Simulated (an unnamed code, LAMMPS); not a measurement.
# Site preference of P in place of Si in amorphous Si0.85C0.15 (202 atoms): runs compared

At which site of amorphous Si0.85C0.15 (202 atoms) does P in place of Si cost least, and what about the site decides it?

Computed with the unnamed code: Kohn-Sham DFT, LDA, PAW (set soft_2), plane waves.

**1. The cell as built**

The cell holds 202 atoms: 172 Si and 30 C. Its edges and angles: a = 15.022 Å, b = 15.022 Å, c = 15.022 Å, α = 90.0°, β = 90.0°, γ = 90.0°. 202 atoms (172 Si, 30 C) placed at random at 2.54 g/cm³, melted at 4500 K for 10 ps at fixed volume with the Tersoff potential (Tersoff, Phys. Rev. B 39, 5566 (1989)). Quenched from 4500 K to 300 K at 20 K/ps and fixed volume, held 5 ps, then minimised at fixed cell.

Limits known from the start: The quench rate of 20 K/ps far exceeds what a furnace or splat quench reaches, so expect more defects and frozen-in strain than in a real sample. The network of bonds at the start is that of the classical potential that made the cell, and needn't be the one that DFT or experiment would give. Sampling is at Γ alone, for a cell whose shortest periodic width is 15 Å.

**2. The reference run**

The reference is a single point at the end of the relaxation.

Every defect cell starts from the geometry of this run and is relaxed in the fixed cell.

Its input, with most atom lines left out:

```yaml
crystal:
  lattice:
    - [15.0216, 0.0, 0.0]
    - [0.0, 15.0216, 0.0]
    - [0.0, 0.0, 15.0216]
  atoms:
    - { symbol: Si, position: [0.37819, 0.08282, 0.40119] }
    - { symbol: Si, position: [0.11975, 0.97764, 0.01832] }
    - { symbol: Si, position: [0.96101, 0.63126, 0.54824] }
    - { symbol: Si, position: [0.32673, 0.52983, 0.02085] }
    - { symbol: Si, position: [0.06586, 0.67894, 0.27339] }
    - { symbol: Si, position: [0.8924, 0.11201, 0.5078] }
    - { symbol: Si, position: [0.15609, 0.65224, 0.70267] }
    [... atom lines 8 to 202 left out ...]
kpoints:
  mp_grid: { grid: [1, 1, 1] }
hamiltonian:
  xc: lda
scf:
  occupations: { method: gaussian, width: 0.05 }
output:
  forces: true
  stress: true
  populations: true
  dos:
    method: { smearing: { sigma: 0.08 } }
    de: 0.1
    projected: { site_lists: { C: [C], Si: [Si] } }
  eigenvalues: true
  write_density: true
  write_potential: true
  volumetric_format: npy
```

- free energy per atom: -554.0211 eV/atom
- r.m.s. force component: 0.00397 eV/Å
- pressure: -1.581 GPa

Filled and empty levels are parted by 0.152 eV (at Γ alone); a local or semilocal functional tends to put such gaps too low. In a disordered cell it changes from sample to sample, and tail or defect levels can set it.

**3. The runs**

Each row is one run, on 4 threads of AMD EPYC 7B13 (Zen 3), shared host. The free energy is the program's total, comparable only between runs with the same functional, potentials and atoms.

| run | atoms | outcome | ionic steps, all passes | free energy (eV) | time | host memory (GiB) |
| --- | --- | --- | --- | --- | --- | --- |
| Single point at the start | 202 | converged | - | -111895.367 | 47 s | 4.6 |
| Relaxation | 202 | converged | 65 | -111912.253 | 32 min | 4.6 |
| Single point at the relaxed geometry | 202 | converged | - | -111912.253 | 79 s | 4.7 |
| P on a site of Si, site Si157 | 202 | converged | 5 | -112030.135 | 4.6 min | 4.7 |
| P on a site of Si, site Si107 | 202 | converged | 15 | -112030.625 | 13 min | 4.7 |
| P on a site of Si, site Si121 | 202 | converged | 6 | -112030.229 | 5.4 min | 4.7 |
| P on a site of Si, site Si29 | 202 | converged | 6 | -112029.620 | 5.4 min | 4.7 |
| P on a site of Si, site Si143 | 202 | converged | 4 | -112029.986 | 3.6 min | 4.7 |

The surroundings of site Si107, the cheapest one, after relaxation, nearest first, numbered as they follow in the input and with coordinates relative to it.

| atom | x | y | z | distance (Å) | bonds |
| --- | --- | --- | --- | --- | --- |
| P107 | 0.39 | 0.60 | -0.30 | 0.78 | 4 |
| Si123 | 2.40 | -0.44 | -0.28 | 2.46 | 4 |
| Si84 | -1.62 | 1.33 | -1.51 | 2.58 | 5 |
| Si58 | 0.43 | 2.40 | 1.08 | 2.66 | 4 |
| Si65 | -2.05 | -0.89 | -1.76 | 2.85 | 4 |
| Si33 | 0.73 | 1.19 | -2.59 | 2.94 | 5 |
| Si77 | -2.42 | 1.38 | 1.87 | 3.36 | 4 |
| C198 | -1.37 | 2.83 | 1.31 | 3.40 | 4 |
| Si161 | 2.55 | -1.32 | 1.90 | 3.45 | 4 |
| Si62 | -1.69 | -0.51 | 3.00 | 3.48 | 4 |

The column of bonds counts only the pairs Si-Si within 2.68 Å, Si-C within 2.27 Å, Si-P within 2.88 Å, C-C within 1.85 Å; other neighbours, such as metal atoms beside each other in a compound, aren't counted, and periodic images can show an atom twice.

**4. The sites compared**

All these cells hold the same atoms, so their energies can be compared with no chemical potential.

| site | neighbours | mean distance (Å) | atoms within 6 Å | energy over the best site (eV) | before relaxation (eV) | gain on relaxing (eV) |
| --- | --- | --- | --- | --- | --- | --- |
| Si107 | Si5 | 2.53 | 56 | 0.00 | 0.67 | 1.19 |
| Si121 | Si4 | 2.35 | 53 | 0.40 | 0.00 | 0.12 |
| Si157 | Si2C | 2.23 | 58 | 0.49 | 0.13 | 0.16 |
| Si143 | Si4 | 2.33 | 53 | 0.64 | 0.19 | 0.07 |
| Si29 | Si3C | 2.28 | 53 | 1.01 | 0.63 | 0.14 |

Neighbours are those of the relaxed host within 2.73 Å (Si-Si), 2.28 Å (Si-C); other pairs aren't counted.

**5. Findings**

The cheapest site is Si107 (5 neighbours, Si5); the dearest, Si29 (4 neighbours, Si3C), costs 1.0 eV more. By coordination the energies over the best site are 0.49 eV with 3 neighbours, 0.40 to 1.01 eV with 4 neighbours and 0.00 eV with 5 neighbours. Relaxation changes the order: the best site before relaxing was Si121.

Caveats: Defects are neutral and interact with their images. In a disordered cell the relaxation can also rearrange atoms far from the site. Only 5 of the 172 Si sites were tried; unless symmetry makes the others alike to these, a cheaper one may exist. The change leaves an odd electron count, and these runs have no spin polarisation. The pressure of -1.6 GPa says that the cell would shrink at this level of theory.

The DFT runs together took 66 min of wall time.

[Logs are printed without paths, hosts, clocks, repeated set-up lines and the standing remarks that a program may print on its own settings, such as how far it seeks lower states.]

[Hosts, paths, dates, database ids (printed as entryN), source tags and the programs' standing remarks are cut or masked in the printed files.]
